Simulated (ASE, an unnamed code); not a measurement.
**ThI4 (P2_1/c) (80 atoms): cheaper and dearer calculations compared**

Aim: see how far forces, energy, pressure and gap of ThI4 (P2_1/c) (80 atoms) move when the settings change, and what each change costs. A setting counts as converged where the r.m.s. difference of forces stays under 1 % of the r.m.s. force.

Calculated with the unnamed code; Kohn-Sham DFT, PBE, norm-conserving pseudopotentials, plane waves.

**1. Starting point**

The cell holds 80 atoms: 16 Th and 64 I. Cell: a = 15.532 Å, b = 16.136 Å, c = 14.283 Å, α = 90.0°, β = 113.8°, γ = 90.0°. It derives from ThI4 (P2_1/c), repeated 2×2×1. ThI4, space group P2_1/c, structure from the Crystallography Open Database, 2 x 2 x 1 conventional cells; every coordinate displaced by a Gaussian of 0.01 Å.

Before any run, some limits are plain. The Brillouin zone is sampled at Γ only, in a cell whose shortest periodic width is 13 Å. Spin–orbit coupling is left out, which matters for the levels of the heavy elements.

**2. Plane-wave single point**

The first run fixes the reference, at a cutoff of 952.399 eV.

input.yaml reads:

```yaml
crystal:
  lattice:
    - [15.532, 0.0, 0.0]
    - [0.0, 16.136, 0.0]
    - [-5.77152, 0.0, 13.06465]
  atoms:
    - { symbol: Th, position: [0.00411, 0.00776, 0.18354] }
    - { symbol: Th, position: [0.49693, 0.25796, 0.31652] }
    - { symbol: Th, position: [0.49663, 0.4934, 0.81612] }
    - { symbol: Th, position: [0.00393, 0.24257, 0.68446] }
    - { symbol: I, position: [0.12399, 0.45495, 0.05782] }
    - { symbol: I, position: [0.37562, 0.20423, 0.44142] }
    - { symbol: I, position: [0.37585, 0.04519, 0.94092] }
    - { symbol: I, position: [0.12407, 0.2947, 0.55886] }
    - { symbol: I, position: [0.34015, 0.12687, 0.18044] }
    - { symbol: I, position: [0.15729, 0.37675, 0.31922] }
    - { symbol: I, position: [0.1585, 0.37382, 0.82076] }
    - { symbol: I, position: [0.34154, 0.12341, 0.67973] }
    - { symbol: I, position: [0.38543, 0.34666, 0.09759] }
    - { symbol: I, position: [0.1138, 0.09619, 0.40242] }
    - { symbol: I, position: [0.11278, 0.15442, 0.90137] }
    - { symbol: I, position: [0.38712, 0.40405, 0.59821] }
    - { symbol: I, position: [0.07546, 0.1815, 0.15223] }
    - { symbol: I, position: [0.42498, 0.43171, 0.34815] }
    - { symbol: I, position: [0.42525, 0.31904, 0.8477] }
    - { symbol: I, position: [0.07405, 0.06821, 0.65064] }
    - { symbol: Th, position: [0.00387, 0.50763, 0.18353] }
    - { symbol: Th, position: [0.49589, 0.7576, 0.31466] }
    - { symbol: Th, position: [0.49557, 0.99247, 0.8166] }
    - { symbol: Th, position: [0.00288, 0.74186, 0.68347] }
    - { symbol: I, position: [0.12524, 0.95526, 0.05797] }
    - { symbol: I, position: [0.3764, 0.70622, 0.44194] }
    - { symbol: I, position: [0.37558, 0.54498, 0.93971] }
    - { symbol: I, position: [0.12324, 0.79395, 0.55666] }
    - { symbol: I, position: [0.34102, 0.62663, 0.18036] }
    - { symbol: I, position: [0.15888, 0.87683, 0.31878] }
    - { symbol: I, position: [0.15877, 0.87254, 0.81932] }
    - { symbol: I, position: [0.34054, 0.62344, 0.67936] }
    - { symbol: I, position: [0.38584, 0.84603, 0.0989] }
    - { symbol: I, position: [0.1146, 0.59663, 0.40318] }
    - { symbol: I, position: [0.11398, 0.65397, 0.90277] }
    - { symbol: I, position: [0.38627, 0.90519, 0.59692] }
    - { symbol: I, position: [0.0747, 0.68206, 0.15115] }
    - { symbol: I, position: [0.42412, 0.93229, 0.34783] }
    - { symbol: I, position: [0.42424, 0.81855, 0.84815] }
    - { symbol: I, position: [0.07589, 0.56758, 0.65176] }
    - { symbol: Th, position: [0.50451, 0.0073, 0.18421] }
    - { symbol: Th, position: [0.99804, 0.25778, 0.31652] }
    - { symbol: Th, position: [0.99717, 0.49134, 0.81681] }
    - { symbol: Th, position: [0.50328, 0.24287, 0.68374] }
    - { symbol: I, position: [0.62485, 0.45505, 0.05885] }
    - { symbol: I, position: [0.87503, 0.2044, 0.4411] }
    - { symbol: I, position: [0.87536, 0.04537, 0.94086] }
    - { symbol: I, position: [0.62557, 0.29502, 0.55956] }
    - { symbol: I, position: [0.84022, 0.1274, 0.17937] }
    - { symbol: I, position: [0.66061, 0.37561, 0.32084] }
    - { symbol: I, position: [0.65935, 0.37185, 0.8215] }
    - { symbol: I, position: [0.84103, 0.12366, 0.68062] }
    - { symbol: I, position: [0.88496, 0.34634, 0.09625] }
    - { symbol: I, position: [0.61541, 0.09503, 0.40344] }
    - { symbol: I, position: [0.61405, 0.15367, 0.90288] }
    - { symbol: I, position: [0.88576, 0.40476, 0.59749] }
    - { symbol: I, position: [0.57458, 0.18133, 0.15083] }
    - { symbol: I, position: [0.92468, 0.43267, 0.34819] }
    - { symbol: I, position: [0.92576, 0.31831, 0.84807] }
    - { symbol: I, position: [0.57385, 0.06742, 0.65113] }
    - { symbol: Th, position: [0.50296, 0.50719, 0.18322] }
    - { symbol: Th, position: [0.99634, 0.75749, 0.31552] }
    - { symbol: Th, position: [0.99649, 0.9924, 0.81656] }
    - { symbol: Th, position: [0.50301, 0.74371, 0.68307] }
    - { symbol: I, position: [0.62413, 0.95533, 0.05845] }
    - { symbol: I, position: [0.87682, 0.7047, 0.44229] }
    - { symbol: I, position: [0.87528, 0.5456, 0.94139] }
    - { symbol: I, position: [0.62474, 0.79547, 0.55858] }
    - { symbol: I, position: [0.84084, 0.62624, 0.17959] }
    - { symbol: I, position: [0.65937, 0.87696, 0.31971] }
    - { symbol: I, position: [0.65943, 0.87347, 0.8203] }
    - { symbol: I, position: [0.84099, 0.62431, 0.68012] }
    - { symbol: I, position: [0.88593, 0.84527, 0.09704] }
    - { symbol: I, position: [0.61398, 0.59554, 0.40286] }
    - { symbol: I, position: [0.61394, 0.65456, 0.90285] }
    - { symbol: I, position: [0.88588, 0.90405, 0.59758] }
    - { symbol: I, position: [0.57418, 0.68205, 0.15118] }
    - { symbol: I, position: [0.92616, 0.933, 0.35016] }
    - { symbol: I, position: [0.92459, 0.81748, 0.84769] }
    - { symbol: I, position: [0.57568, 0.56677, 0.65162] }
kpoints:
  mp_grid: { grid: [1, 1, 1] }
hamiltonian:
  xc: pbe
  pseudopotentials: { kind: nc, accuracy: standard }
scf:
  occupations: { method: fixed }
output:
  forces: true
  stress: true
  populations: intrinsic
  dos:
    method: { smearing: { sigma: 0.08 } }
    de: 0.1
    projected: { site_lists: { I: [I], Th: [Th] } }
  eigenvalues: true
  write_density: true
  write_potential: true
  volumetric_format: npy
```

Command:

```bash
$ dft run input.yaml --threads 8 --pin off --max-ram 15872MiB --backend cpu --events-out ev --progress --plain --runs-dir out
```

Numbers of over 12 decimals in the logs are rounded to 6 here.

Output:

```text
Th: projections on atomic orbitals take those of the free atom [Xe 4f14] 5d10 5f0 6s2 6p6 6d2 7s2, of charge +0.00 (hamiltonian.pseudopotentials.projection_atoms)
Engine: dft, aarch64-unknown-linux-gnu
Pseudopotentials: kind: nc
Pseudopotential: Th, nc, valence charge 22, recommended cutoff 950 eV (normal), Th.nc.paw
Pseudopotential: I, nc, valence charge 7, recommended cutoff 952.398519 eV (normal), I.nc.paw (PseudoDojo's, or run here from an input of PseudoDojo's; its table is named by hamiltonian.pseudopotentials.accuracy)
[... 5 lines on functional and potentials left out ...]
Crystal: 80 atoms, lattice volume = 3274.319 Å³
Basis set: ecut = 952.398519 eV, 218481 PW (Γ), exchange–correlation on 320×360×288 points (8 copies of the dense FFT grid, shifted against one another)
Bands: 480, of which v1, the nominal top of the filled ones, is band 400 counted from 1 (399 counted from 0)
Symmetry: 1 space group operations
Space group: P1 (ITA 1), of the structure as read, at distance tolerance 1.5e-4 Å
k-points: 1
[... 2 lines on functional and potentials left out ...]
Initial density: superposition of atomic densities (chi_scale 0.1, normalization cell, long waves kept (reshape's long-wave potential 0.05 eV rms))
Initial wavefunctions: pseudopotential atomic-orbital guess
Functional: x = pbe(κ = 0.804, μ = 0.219515), c = pbe(β = 0.066725)
SCF iter   1: F=—  HF=-98504.644638 eV  |F-HF|=—  |Δ(HF+E_count)|=         —  Δρ=3.71e-1  dr2=1.27e4  ethr=3.10e-3  ⟨swp⟩=6.0  Hψ=2028  notcnv=0  defer=60
preconditioner: auto → Resta (q_TF=auto, 2.157 Å⁻¹)  ε∞=15.0  [insulator: Δε(μ)=0.006 eV  Ē_g=3.923 eV  n_scr=556 (ndim 8)  ℏωp=14.7 eV  f_vac=0.043  ε∞_Penn≈15.0]
SCF iter   2: F=—  HF=-98859.605279 eV  |F-HF|=—  |Δ(HF+E_count)|=    3.55e2  Δρ=1.61e-1  dr2=1.50e3  ethr=3.10e-3  ⟨swp⟩=8.0  Hψ=2230  notcnv=0  defer=80
SCF iter   3: F=—  HF=-98473.367006 eV  |F-HF|=—  |Δ(HF+E_count)|=    3.86e2  Δρ=1.04e-1  dr2=7.17e2  ethr=3.10e-3  ⟨swp⟩=7.0  Hψ=1556  notcnv=0  defer=76
SCF iter   4: F=—  HF=-98195.861787 eV  |F-HF|=—  |Δ(HF+E_count)|=    2.78e2  Δρ=3.76e-2  dr2=1.18e2  ethr=3.10e-3  ⟨swp⟩=8.0  Hψ=1334  notcnv=0  defer=76
SCF iter   5: F=—  HF=-98154.291412 eV  |F-HF|=—  |Δ(HF+E_count)|=    4.16e1  Δρ=4.54e-3  dr2=1.20e0  ethr=3.10e-3  ⟨swp⟩=4.0  Hψ=1171  notcnv=0  defer=77
SCF iter   6: F=—  HF=-98162.582609 eV  |F-HF|=—  |Δ(HF+E_count)|=    8.29e0  Δρ=2.61e-2  dr2=6.28e1  ethr=1.50e-4  ⟨swp⟩=7.0  Hψ=1575  notcnv=0  defer=77
SCF iter   7: F=—  HF=-98154.254074 eV  |F-HF|=—  |Δ(HF+E_count)|=    8.33e0  Δρ=4.65e-3  dr2=4.26e-1  ethr=1.50e-4  ⟨swp⟩=7.0  Hψ=1863  notcnv=0  defer=77
SCF iter   8: F=—  HF=-98154.141197 eV  |F-HF|=—  |Δ(HF+E_count)|=   1.13e-1  Δρ=1.52e-3  dr2=6.51e-2  ethr=5.33e-5  ⟨swp⟩=6.0  Hψ=747  notcnv=0  defer=78
SCF iter   9: F=—  HF=-98154.137665 eV  |F-HF|=—  |Δ(HF+E_count)|=   3.53e-3  Δρ=5.10e-4  dr2=1.04e-2  ethr=8.14e-6  ⟨swp⟩=5.0  Hψ=959  notcnv=0  defer=78
SCF iter  10: F=—  HF=-98154.139601 eV  |F-HF|=—  |Δ(HF+E_count)|=   1.94e-3  Δρ=2.79e-4  dr2=9.73e-3  ethr=1.31e-6  ⟨swp⟩=4.0  Hψ=821  notcnv=0  defer=78
SCF iter  11: F=—  HF=-98154.139056 eV  |F-HF|=—  |Δ(HF+E_count)|=   5.45e-4  Δρ=1.66e-4  dr2=3.15e-3  ethr=1.22e-6  ⟨swp⟩=2.0  Hψ=524  notcnv=0  defer=78
SCF iter  12: F=—  HF=-98154.138659 eV  |F-HF|=—  |Δ(HF+E_count)|=   3.98e-4  Δρ=8.72e-5  dr2=6.62e-4  ethr=3.94e-7  ⟨swp⟩=2.0  Hψ=530  notcnv=0  defer=78
SCF iter  13: F=—  HF=-98154.138436 eV  |F-HF|=—  |Δ(HF+E_count)|=   2.23e-4  Δρ=2.26e-5  dr2=2.93e-5  ethr=8.28e-8  ⟨swp⟩=3.0  Hψ=846  notcnv=0  defer=78
SCF iter  14: F=—  HF=-98154.141529 eV  |F-HF|=—  |Δ(HF+E_count)|=   3.09e-3  Δρ=4.57e-6  dr2=1.38e-6  ethr=3.67e-9  ⟨swp⟩=4.0  Hψ=986  notcnv=0  defer=77
SCF iter  15: F=—  HF=-98154.141529 eV  |F-HF|=—  |Δ(HF+E_count)|=   1.01e-8  Δρ=1.58e-6  dr2=2.64e-7  ethr=1.72e-10  ⟨swp⟩=3.0  Hψ=823  notcnv=0  defer=77
SCF iter  16: F=—  HF=-98154.141529 eV  |F-HF|=—  |Δ(HF+E_count)|=   3.56e-8  Δρ=8.71e-7  dr2=1.00e-7  ethr=1.25e-11  ⟨swp⟩=33.0  Hψ=6479  notcnv=0
SCF iter  17: F=-98154.141529 eV  HF=-98154.141529 eV  |F-HF|=1.02e-8  |Δ(HF+E_count)|=   7.55e-9  Δρ=3.11e-7  dr2=1.56e-8  ethr=1.25e-11  ⟨swp⟩=12.0  Hψ=4155  notcnv=0
SCF 1 converged in 17 iterations: F = -98154.141529 eV  dr2 = 1.56e-8
SCF converged after 17 iterations
Free energy (F): -98154.141529 eV
Harris-Foulkes:  -98154.141529 eV  (|F-HF|=1.02e-8)
Internal energy: -98154.141529 eV  (E = F + TS)
E sigma→0 (E₀):  -98154.141529 eV
Fermi energy:    5.328242 eV
--- Per-component energies (eV) ---
  E_band       = -14311.085400
  E_kinetic    = 32342.663863
  E_local      = -97262.063122  (includes V_loc(G=0)·N_el)
  E_nonlocal   = -2835.669115
  E_hartree    = 33604.528282
  E_xc         = -14788.068012
  E_vxc        = -13765.064831  (∫ρ·V_xc dr)
  E_ewald      = -49215.533426
  E_smearing   = -0.000000  (= −TS)
  E_closure    = -0.000000  (closes the sum)
  Σ components = -98154.141529   (vs F -98154.141529, Δ=0.00e0)
--- Forces (eV/Å), atoms counted from 1 ---
  atom   1  Th    -0.15330929    -0.05233048    -0.07786671
  atom   2  Th     0.02874909    -0.14102929     0.10649335
  atom   3  Th     0.10905413    -0.04338920     0.05472684
  atom   4  Th    -0.07270949    -0.01693877    -0.24074055
  atom   5  I      0.04153870    -0.01882389     0.08088112
  atom   6  I      0.01896879     0.04598579    -0.01106601
  atom   7  I     -0.09370491     0.00392535     0.04099514
  atom   8  I      0.05736137     0.03331726     0.01850369
  atom   9  I      0.06431894    -0.00912386     0.01007780
  atom  10  I      0.23571397     0.02746530     0.05133352
  atom  11  I      0.18785026    -0.05644580    -0.00630625
  atom  12  I     -0.13742693     0.01563320     0.00404177
  atom  13  I     -0.00712253    -0.10591922    -0.11937334
  atom  14  I      0.04843783    -0.07526192     0.11565965
[...]
atom  79  I     -0.03606545    -0.01890368     0.09940419
  atom  80  I     -0.03402985     0.07102752    -0.01019369
  max |Σ_I F_I| component: 3.53e-6 eV/Å
--- Stress (GPa, compression-positive) ---
        1.443699       0.058236      -0.018236
        0.058236       1.455679      -0.008139
       -0.018236      -0.008139       1.482136
  P = ⅓ Tr σ = 1.4605 GPa (14.605 kbar)
--- Band table (eV) ---
  k-point 0: bands = ["-78.5338", "-78.5302", "-78.5277", "-78.5274", [... 464 levels ...], "7.8115", "7.8146", "7.8158", "7.8198", "7.8250", "7.8293", "7.8461", "7.8471", "7.8497", "7.8526", "7.8549", "7.8570"]
--- intrinsic populations: 80 sites ---
  site symbol       q [e]
     0     Th     21.6918
     1     Th     21.6883
     2     Th     21.7053
[...]
79      I      7.0946
  spilling = 0.000000 (of n_electrons = 800.000000)
```

The job ended after 3.5 min (8 threads of Arm Neoverse V2, shared host; peak memory 12 GiB; 27 min of CPU time).

The run gave:

```
free energy                                      : -98154.1415 eV
free energy per atom                             : -1226.9268 eV/atom
SCF cycles                                       : 17
pressure                                         : 1.461 GPa
r.m.s. force component                           : 0.07308 eV/Å
longest force                                    : 0.3207 eV/Å
Fermi energy                                     : 5.328 eV
gap (highest filled to lowest empty level) : 1.836 eV
```

The r.m.s. force component of 0.073 eV/Å and the pressure of 1.5 GPa set the scale for the differences below.

**3. Cutoff 571 eV**

A lower cutoff means fewer plane waves; the question is what that does to the forces. It goes from 952.399 to 571 eV.

input.yaml, the sections that differ from step 2:

```yaml
output:
  forces: true
  stress: true
  eigenvalues: true
basis:
  ecutwfc: "571 eV"
# crystal, kpoints, hamiltonian, scf: as in step 2
```

Output:

```text
Warning: basis.ecutwfc = 571 eV is below the records' recommended 952.398519 eV, and the density's cutoff is lower with it unless basis.ecutrho_ratio is high enough to keep the records' density cutoff: compare with a run at a higher cutoff
[...]
Crystal: 80 atoms, lattice volume = 3274.319 Å³
Basis set: ecut = 571 eV, 101487 PW (Γ), exchange–correlation on 250×256×240 points (8 copies of the dense FFT grid, shifted against one another)
Bands: 480, of which v1, the nominal top of the filled ones, is band 400 counted from 1 (399 counted from 0)
Symmetry: 1 space group operations
[...]
k-points: 1
[...]
SCF iter   1: F=—  HF=-98344.094651 eV  |F-HF|=—  |Δ(HF+E_count)|=         —  Δρ=2.55e-1  dr2=6.57e3  ethr=3.10e-3  ⟨swp⟩=5.0  Hψ=1593  notcnv=0  defer=58
[...]
SCF iter   3: F=—  HF=-98264.371252 eV  |F-HF|=—  |Δ(HF+E_count)|=    1.68e2  Δρ=6.55e-2  dr2=3.17e2  ethr=3.10e-3  ⟨swp⟩=5.0  Hψ=1065  notcnv=0  defer=58
automatic band count: iteration 3 solves 464 bands in place of 480: the levels show a gap, and the empty bands left out lie too high to hold charge; the band table lists the bands solved (type scf.n_extra_bands for more)
SCF iter   4: F=—  HF=-98140.199192 eV  |F-HF|=—  |Δ(HF+E_count)|=    1.24e2  Δρ=1.43e-2  dr2=1.46e1  ethr=3.10e-3  ⟨swp⟩=7.0  Hψ=1370  notcnv=0  defer=62
SCF iter   5: F=—  HF=-98143.387005 eV  |F-HF|=—  |Δ(HF+E_count)|=    3.19e0  Δρ=1.96e-2  dr2=4.06e1  ethr=1.83e-3  ⟨swp⟩=8.0  Hψ=1297  notcnv=0  defer=64  recentre
[...]
SCF iter  14: F=—  HF=-98136.324242 eV  |F-HF|=—  |Δ(HF+E_count)|=   7.47e-7  Δρ=2.39e-6  dr2=3.23e-7  ethr=2.13e-10  ⟨swp⟩=3.0  Hψ=842  notcnv=0  defer=62
SCF iter  15: F=-98136.324242 eV  HF=-98136.324242 eV  |F-HF|=7.81e-9  |Δ(HF+E_count)|=   7.66e-8  Δρ=6.66e-7  dr2=6.16e-8  ethr=1.25e-11  ⟨swp⟩=61.0  Hψ=7403  notcnv=0
SCF 1 converged in 15 iterations: F = -98136.324242 eV  dr2 = 6.16e-8
SCF converged after 15 iterations
Free energy (F): -98136.324242 eV
[...]
Internal energy: -98136.324242 eV  (E = F + TS)
E sigma→0 (E₀):  -98136.324242 eV
Fermi energy:    5.348656 eV
[...]
Σ components = -98136.324242   (vs F -98136.324242, Δ=0.00e0)
--- Forces (eV/Å), atoms counted from 1 ---
  atom   1  Th    -0.15900049    -0.06527768    -0.05547070
  atom   2  Th     0.03159883    -0.15540707     0.08329677
  atom   3  Th     0.11452227    -0.03425979     0.03109503
  atom   4  Th    -0.07653430    -0.00213684    -0.22012484
[...]
atom  80  I     -0.03565578     0.06093707    -0.01130476
  max |Σ_I F_I| component: 1.85e-5 eV/Å
--- Stress (GPa, compression-positive) ---
        1.481878       0.060021      -0.014275
        0.060021       1.460989      -0.008392
       -0.014275      -0.008392       1.518920
  P = ⅓ Tr σ = 1.4873 GPa (14.873 kbar)
--- Band table (eV) ---
[...]
```

Elapsed: 68 s, on 8 threads; peak memory 5.8 GiB; 8.9 min of CPU time.

The program notes that the cutoff lies under the one recommended for these potentials.

Forces differ from the reference by 8.8 meV/Å r.m.s., 12 % of their size, far over a tolerance of 1 %; the energy by +223 meV/atom, the pressure by +0.027 GPa and the gap by +0.11 eV.

**4. Cutoff 761 eV**

The basis is cut, and this run measures the price in accuracy. It goes from 952.399 to 761 eV.

Edit input.yaml of step 3 so:

```diff
@@ -19,2 +19,2 @@
 basis:
-  ecutwfc: "571 eV"
+  ecutwfc: "761 eV"
```

Output:

```text
[...]
Crystal: 80 atoms, lattice volume = 3274.319 Å³
Basis set: ecut = 761 eV, 156119 PW (Γ), exchange–correlation on 288×300×270 points (8 copies of the dense FFT grid, shifted against one another)
Bands: 480, of which v1, the nominal top of the filled ones, is band 400 counted from 1 (399 counted from 0)
Symmetry: 1 space group operations
[...]
k-points: 1
[...]
SCF iter   1: F=—  HF=-98493.950309 eV  |F-HF|=—  |Δ(HF+E_count)|=         —  Δρ=3.65e-1  dr2=1.24e4  ethr=3.10e-3  ⟨swp⟩=6.0  Hψ=1798  notcnv=0  defer=65
[...]
SCF iter   5: F=—  HF=-98153.111145 eV  |F-HF|=—  |Δ(HF+E_count)|=    3.90e1  Δρ=4.43e-3  dr2=1.31e0  ethr=3.10e-3  ⟨swp⟩=6.0  Hψ=1232  notcnv=0  defer=62
[...]
SCF iter  16: F=—  HF=-98153.238636 eV  |F-HF|=—  |Δ(HF+E_count)|=   1.71e-7  Δρ=1.89e-6  dr2=2.74e-7  ethr=9.09e-11  ⟨swp⟩=4.0  Hψ=902  notcnv=0  defer=62
SCF iter  17: F=-98153.238636 eV  HF=-98153.238636 eV  |F-HF|=5.21e-8  |Δ(HF+E_count)|=   3.78e-8  Δρ=8.27e-7  dr2=7.17e-8  ethr=1.25e-11  ⟨swp⟩=44.0  Hψ=6905  notcnv=0
SCF 1 converged in 17 iterations: F = -98153.238636 eV  dr2 = 7.17e-8
SCF converged after 17 iterations
Free energy (F): -98153.238636 eV
[...]
Internal energy: -98153.238636 eV  (E = F + TS)
E sigma→0 (E₀):  -98153.238636 eV
Fermi energy:    5.329586 eV
[...]
Σ components = -98153.238636   (vs F -98153.238636, Δ=0.00e0)
--- Forces (eV/Å), atoms counted from 1 ---
  atom   1  Th    -0.15342343    -0.05339868    -0.07631361
  atom   2  Th     0.02850768    -0.14250265     0.10471989
  atom   3  Th     0.10925494    -0.04309733     0.05242878
  atom   4  Th    -0.07291871    -0.01565662    -0.23854024
[...]
atom  80  I     -0.03601837     0.07101195    -0.00901356
  max |Σ_I F_I| component: 1.11e-5 eV/Å
--- Stress (GPa, compression-positive) ---
        1.440135       0.058766      -0.017119
        0.058766       1.449399      -0.008304
       -0.017119      -0.008304       1.472570
  P = ⅓ Tr σ = 1.4540 GPa (14.540 kbar)
--- Band table (eV) ---
[...]
```

The job ended after 2 min (8 threads; peak memory 8.5 GiB).

Forces differ from the reference by 1.2 meV/Å r.m.s., 1.7 % of their size, over a tolerance of 1 %; the energy by +11 meV/atom and the gap by +0.0087 eV.

(Part 1 of 3 ends here.)

[Logs are printed without paths, hosts, clocks, repeated set-up lines and the standing remarks that a program may print on its own settings, such as how far it seeks lower states.]

[Hosts, paths, dates, database ids (printed as entryN), source tags and the programs' standing remarks are cut or masked in the printed files.]
